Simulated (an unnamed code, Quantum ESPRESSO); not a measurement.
# MgCd (Pm-3m): zone-centre phonons, part 2 of 3

Wanted: the vibrations of MgCd (Pm-3m) at Γ, by two programs.

Quantum ESPRESSO 7.5; DFT PBEsol, scalar-relativistic, plane waves, PseudoDojo norm-conserving pseudopotentials.

So far. Step 2 (A probe with smearing): No gap opens on this mesh, so smearing is kept; the start stands at -0.71 GPa. Step 4 (Self-consistent run for the response): The cell stands at -0.017 GPa, close enough for phonons. The relaxed cell has a = 3.455 Å (conventional setting).

### 5. Zone-centre response

At q = 0 one unit cell holds all displacements; symmetry groups them into irreducible representations that are solved one by one. With smeared occupations no response to a homogeneous field can be asked.

Contents of ph.in:

```
phonons
&INPUTPH
  prefix       = 'x'
  outdir       = './tmp'
  fildyn       = 'g.dyn'
  tr2_ph       = 1.0d-18
  alpha_mix(1) = 0.4
  nmix_ph      = 8
/
0.000000000000 0.000000000000 0.000000000000
```

On the command line:

```console
$ OMP_NUM_THREADS=1 mpirun -n 4 ph.x -nk 4 -in ph.in > ph.out
```

The log of the run:

```text
[banners, grids, parts of the stress and lines that vanish by symmetry left out]
[banner, memory and clock lines left out]
Program PHONON v.7.5

     ./tmp/x.save/

     IMPORTANT: XC functional enforced from input :
     Exchange-correlation= PBESOL
                           (   1   4  10   8   0   0   0)
     Any further DFT definition will be discarded
     Please, verify this is what you really want

     G-vector sticks info

     Reading collected, re-writing distributed wavefunctions in ./tmp/

     Number and degeneracy of irreps per q-point
       N         xq(1)         xq(2)         xq(3)   N irreps
       1   0.000000000   0.000000000   0.000000000       2
        3   3

     Calculation of q =    0.0000000   0.0000000   0.0000000

     phonons

     bravais-lattice index     =            0
     lattice parameter (alat)  =       6.5283  a.u.
     unit-cell volume          =     278.2326 (a.u.)^3
     number of atoms/cell      =            2
     number of atomic types    =            2
     kinetic-energy cut-off    =     102.0000  Ry
     charge density cut-off    =     408.0000  Ry
     convergence threshold     =      1.0E-18
     beta                      =       0.4000
     number of iterations used =            8
     Exchange-correlation= PBESOL
                           (   1   4  10   8   0   0   0)

     celldm(1)=    6.52834  celldm(2)=    0.00000  celldm(3)=    0.00000
     celldm(4)=    0.00000  celldm(5)=    0.00000  celldm(6)=    0.00000

     crystal axes: (cart. coord. in units of alat)
               a(1) = (  1.0000  0.0000  0.0000 )
               a(2) = (  0.0000  1.0000  0.0000 )
               a(3) = (  0.0000  0.0000  1.0000 )

     reciprocal axes: (cart. coord. in units 2 pi/alat)
               b(1) = (  1.0000  0.0000  0.0000 )
               b(2) = (  0.0000  1.0000  0.0000 )
               b(3) = (  0.0000  0.0000  1.0000 )

     Atoms inside the unit cell:

     Cartesian axes

     site n.  atom      mass           positions (alat units)
        1  Mg     24.3050   tau(    1) = (    0.50000    0.50000    0.50000  )
        2  Cd    112.4140   tau(    2) = (    0.00000    0.00000    0.00000  )

     Computing dynamical matrix for
                    q = (   0.0000000   0.0000000   0.0000000 )

     49 Sym.Ops. (with q -> -q+G )

     G cutoff =  440.4593  (  38641 G-vectors)     FFT grid: ( 45, 45, 45)

     number of k points=    56  Marzari-Vanderbilt smearing, width (Ry)=  0.0200
                       cart. coord. in units 2pi/alat
        k(    1) = (   0.0000000   0.0000000   0.0000000), wk =   0.0020000
        k(    2) = (   0.0000000   0.0000000   0.1000000), wk =   0.0120000
        k(    3) = (   0.0000000   0.0000000   0.2000000), wk =   0.0120000
        [... further k-points left out ...]

     PseudoPot. # 1 for Mg read from file:
     ./pseudo/Mg.upf
     Pseudo is Norm-conserving, Zval = 10.0
     Using radial grid of 1510 points,  4 beta functions with:
                l(1) =   0
                l(2) =   0
                l(3) =   1
                l(4) =   1

     PseudoPot. # 2 for Cd read from file:
     ./pseudo/Cd.upf
     Pseudo is Norm-conserving + core correction, Zval = 20.0
     Using radial grid of 1368 points,  6 beta functions with:
                l(1) =   0
                l(2) =   0
                l(3) =   1
                l(4) =   1
                l(5) =   2
                l(6) =   2

     Mode symmetry, O_h (m-3m)  point group:

     Atomic displacements:
     There are    2 irreducible representations

     Representation     1      3 modes -  To be done

     Representation     2      3 modes -  To be done

     Alpha used in Ewald sum =   2.8000

     Representation #   1 modes #   1   2   3

     Self-consistent Calculation
      iter #   1   av.it.:   8.7
      thresh= 1.000E-02 alpha_mix =  0.400 |ddv_scf|^2 =  8.631E-06
      iter #   2   av.it.:  12.3
      thresh= 2.938E-04 alpha_mix =  0.400 |ddv_scf|^2 =  2.213E-07
      iter #   3   av.it.:  12.5
      thresh= 4.704E-05 alpha_mix =  0.400 |ddv_scf|^2 =  1.082E-08
      iter #   4   av.it.:  13.1
      thresh= 1.040E-05 alpha_mix =  0.400 |ddv_scf|^2 =  1.564E-10
      iter #   5   av.it.:  13.5
      thresh= 1.251E-06 alpha_mix =  0.400 |ddv_scf|^2 =  4.015E-12
      iter #   6   av.it.:  13.3
      thresh= 2.004E-07 alpha_mix =  0.400 |ddv_scf|^2 =  3.384E-13
      iter #   7   av.it.:  14.0
      thresh= 5.817E-08 alpha_mix =  0.400 |ddv_scf|^2 =  2.536E-15
      iter #   8   av.it.:  13.8
      thresh= 5.036E-09 alpha_mix =  0.400 |ddv_scf|^2 =  7.627E-17
      iter #   9   av.it.:  13.5
      thresh= 8.733E-10 alpha_mix =  0.400 |ddv_scf|^2 =  7.702E-18
      iter #  10   av.it.:  13.6
      thresh= 2.775E-10 alpha_mix =  0.400 |ddv_scf|^2 =  2.494E-20

     End of self-consistent calculation

     Convergence has been achieved

     Representation #   2 modes #   4   5   6

     Self-consistent Calculation
      iter #   1   av.it.:   6.7
      thresh= 1.000E-02 alpha_mix =  0.400 |ddv_scf|^2 =  1.640E-06
      iter #   2   av.it.:  11.6
      thresh= 1.280E-04 alpha_mix =  0.400 |ddv_scf|^2 =  2.314E-07
      iter #   3   av.it.:  11.7
      thresh= 4.811E-05 alpha_mix =  0.400 |ddv_scf|^2 =  7.101E-09
      iter #   4   av.it.:  12.8
      thresh= 8.427E-06 alpha_mix =  0.400 |ddv_scf|^2 =  3.409E-10
      iter #   5   av.it.:  13.0
      thresh= 1.846E-06 alpha_mix =  0.400 |ddv_scf|^2 =  6.635E-12
      iter #   6   av.it.:  12.9
      thresh= 2.576E-07 alpha_mix =  0.400 |ddv_scf|^2 =  6.492E-13
      iter #   7   av.it.:  13.4
      thresh= 8.057E-08 alpha_mix =  0.400 |ddv_scf|^2 =  9.095E-15
      iter #   8   av.it.:  14.0
      thresh= 9.537E-09 alpha_mix =  0.400 |ddv_scf|^2 =  3.861E-17
      iter #   9   av.it.:  12.4
      thresh= 6.214E-10 alpha_mix =  0.400 |ddv_scf|^2 =  9.735E-18
      iter #  10   av.it.:  13.0
      thresh= 3.120E-10 alpha_mix =  0.400 |ddv_scf|^2 =  3.739E-20

     End of self-consistent calculation

     Convergence has been achieved

     Number of q in the star =    1
     List of q in the star:
          1   0.000000000   0.000000000   0.000000000

     Diagonalizing the dynamical matrix

     q = (    0.000000000   0.000000000   0.000000000 )

 **************************************************************************
     freq (    1) =      -0.840986 [THz] =     -28.052282 [cm-1]
     freq (    2) =      -0.840986 [THz] =     -28.052282 [cm-1]
     freq (    3) =      -0.840986 [THz] =     -28.052282 [cm-1]
     freq (    4) =       5.367609 [THz] =     179.044160 [cm-1]
     freq (    5) =       5.367609 [THz] =     179.044160 [cm-1]
     freq (    6) =       5.367609 [THz] =     179.044160 [cm-1]
 **************************************************************************

     Mode symmetry, O_h (m-3m)  point group:

     freq (   1-   3) =        -28.1  [cm-1]   --> T_1u G_15  G_4- I
     freq (   4-   6) =        179.0  [cm-1]   --> T_1u G_15  G_4- I
```

Read from the output:

* largest acoustic frequency at the zone centre before the sum rule: -28.05 cm⁻¹
* highest optical zone-centre mode (no LO-TO term): 179.0 cm⁻¹
* lowest optical zone-centre mode: 179.0 cm⁻¹

The acoustic modes at Γ come out as far as 28.1 cm⁻¹ from zero, where they should vanish, a sizeable error of basis and grid or of the response kernel of this functional.

### 6. Modes with the sum rule

A rigid shift of the crystal must cost nothing, but grids and finite bases break this; the acoustic sum rule is imposed before the matrix is diagonalised again.

Contents of dynmat.in:

```
&INPUT
  fildyn = 'g.dyn'
  asr    = 'simple'
  fileig = 'dynmat.eig'
/
```

On the command line:

```console
$ dynmat.x -in dynmat.in > dynmat.out
```

The log of the run:

```text
[banner, memory and clock lines left out]
Program DYNMAT v.7.5

     Reading Dynamical Matrix from file g.dyn
     ...Force constants read
     ...epsilon and Z* not read (not found on file)
     A direction for q was not specified:TO-LO splitting will be absent

     Polarizability (A^3 units)
     multiply by 1.000000 for Clausius-Mossotti correction
         0.000000    0.000000    0.000000
         0.000000    0.000000    0.000000
         0.000000    0.000000    0.000000

     IR activities are in (D/A)^2/amu units

# mode   [cm-1]    [THz]      IR
    1     -0.00   -0.0000    0.0000
    2     -0.00   -0.0000    0.0000
    3     -0.00   -0.0000    0.0000
    4    183.38    5.4975    0.0000
    5    183.38    5.4975    0.0000
    6    183.38    5.4975    0.0000
```

Numbers from this step:

```
highest optical zone-centre mode (no LO-TO term) : 183.4 cm⁻¹
lowest optical zone-centre mode                  : 183.4 cm⁻¹
```

Unit eigenvectors of the mass-weighted matrix after the sum rule; no LO-TO term. Modes at Γ, with each element's share of the kinetic energy:

```
mode  frequency (cm⁻¹)  symmetry  Mg %  Cd %
   1               0.0  acoustic    18    82
   2               0.0  acoustic    18    82
   3               0.0  acoustic    18    82
   4             183.4       T1u    82    18
   5             183.4       T1u    82    18
   6             183.4       T1u    82    18
```

Displacements in mode 5 (183.4 cm⁻¹), the largest set to 1:
```
Mg1  0.00  0.00  1.00
Cd2  0.00  0.00 -0.22
```

The rule also moves an optical mode by 4.3 cm⁻¹.

### 7. Sum rules set otherwise: a sum rule for molecules or wires on a crystal

This rule also removes rotations, which suits wires and not a crystal; it is tried to see the harm.

Contents of dynmat.in:

```
&INPUT
  fildyn = 'g.dyn'
  asr    = 'one-dim'
  fileig = 'dynmat.eig'
/
```

On the command line:

```console
$ dynmat.x -in dynmat.in > dynmat.out
```

The log of the run:

```text
[banner, memory and clock lines left out]
Program DYNMAT v.7.5

     Reading Dynamical Matrix from file g.dyn
     ...Force constants read
     ...epsilon and Z* not read (not found on file)
asr rotation axis in 1D system=    3
     Acoustic Sum Rule: || Z*(ASR) - Z*(orig)|| =    0.000000E+00
     Acoustic Sum Rule: ||dyn(ASR) - dyn(orig)||=    9.795603E-02
     A direction for q was not specified:TO-LO splitting will be absent

     Polarizability (A^3 units)
     multiply by 1.000000 for Clausius-Mossotti correction
         0.000000    0.000000    0.000000
         0.000000    0.000000    0.000000
         0.000000    0.000000    0.000000

     IR activities are in (D/A)^2/amu units

# mode   [cm-1]    [THz]      IR
    1     -0.00   -0.0000    0.0000
    2     -0.00   -0.0000    0.0000
    3     -0.00   -0.0000    0.0000
    4      0.00    0.0000    0.0000
    5    179.70    5.3874    0.0000
    6    179.70    5.3874    0.0000
```

The program raised no error, yet the settings are not those of a careful run.

The fault: a sum rule for molecules or wires on a crystal; 1 optical mode is projected out to zero frequency, as if it were a rotation.

For a crystal the rule has to be 'simple' or 'crystal'.

Zone-centre frequencies as printed; negative means imaginary. Modes:

```
mode  frequency (cm⁻¹)
   1                 0
   2                 0
   3                 0
   4                 0
   5             179.7
   6             179.7
```

### 8. Sum rules set otherwise (asr no)

Without the rule the raw error of the acoustic modes shows.

Contents of dynmat.in:

```
&INPUT
  fildyn = 'g.dyn'
  asr    = 'no'
  fileig = 'dynmat.eig'
/
```

On the command line:

```console
$ dynmat.x -in dynmat.in > dynmat.out
```

The log of the run:

```text
[banner, memory and clock lines left out]
Program DYNMAT v.7.5

     Reading Dynamical Matrix from file g.dyn
     ...Force constants read
     ...epsilon and Z* not read (not found on file)
     A direction for q was not specified:TO-LO splitting will be absent

     Polarizability (A^3 units)
     multiply by 1.000000 for Clausius-Mossotti correction
         0.000000    0.000000    0.000000
         0.000000    0.000000    0.000000
         0.000000    0.000000    0.000000

     IR activities are in (D/A)^2/amu units

# mode   [cm-1]    [THz]      IR
    1    -28.05   -0.8410    0.0000
    2    -28.05   -0.8410    0.0000
    3    -28.05   -0.8410    0.0000
    4    179.04    5.3676    0.0000
    5    179.04    5.3676    0.0000
    6    179.04    5.3676    0.0000
```

Read from the output:

- highest optical zone-centre mode (no LO-TO term): 179.0 cm⁻¹
- lowest optical zone-centre mode: 179.0 cm⁻¹

Zone-centre frequencies as printed; negative means imaginary. Modes:

```
mode  frequency (cm⁻¹)
   1            -28.05
   2            -28.05
   3            -28.05
   4               179
   5               179
   6               179
```

Against the first rule no mode moves by more than 28.1 cm⁻¹.

(Continued in part 3 of 3.)

[Host names and launcher messages were left out of these logs when they were recorded.]

[Logs are printed without paths, hosts, clocks, repeated set-up lines and the standing remarks that a program may print on its own settings, such as how far it seeks lower states.]

[Hosts, paths, dates, database ids (printed as entryN), source tags and the programs' standing remarks are cut or masked in the printed files.]
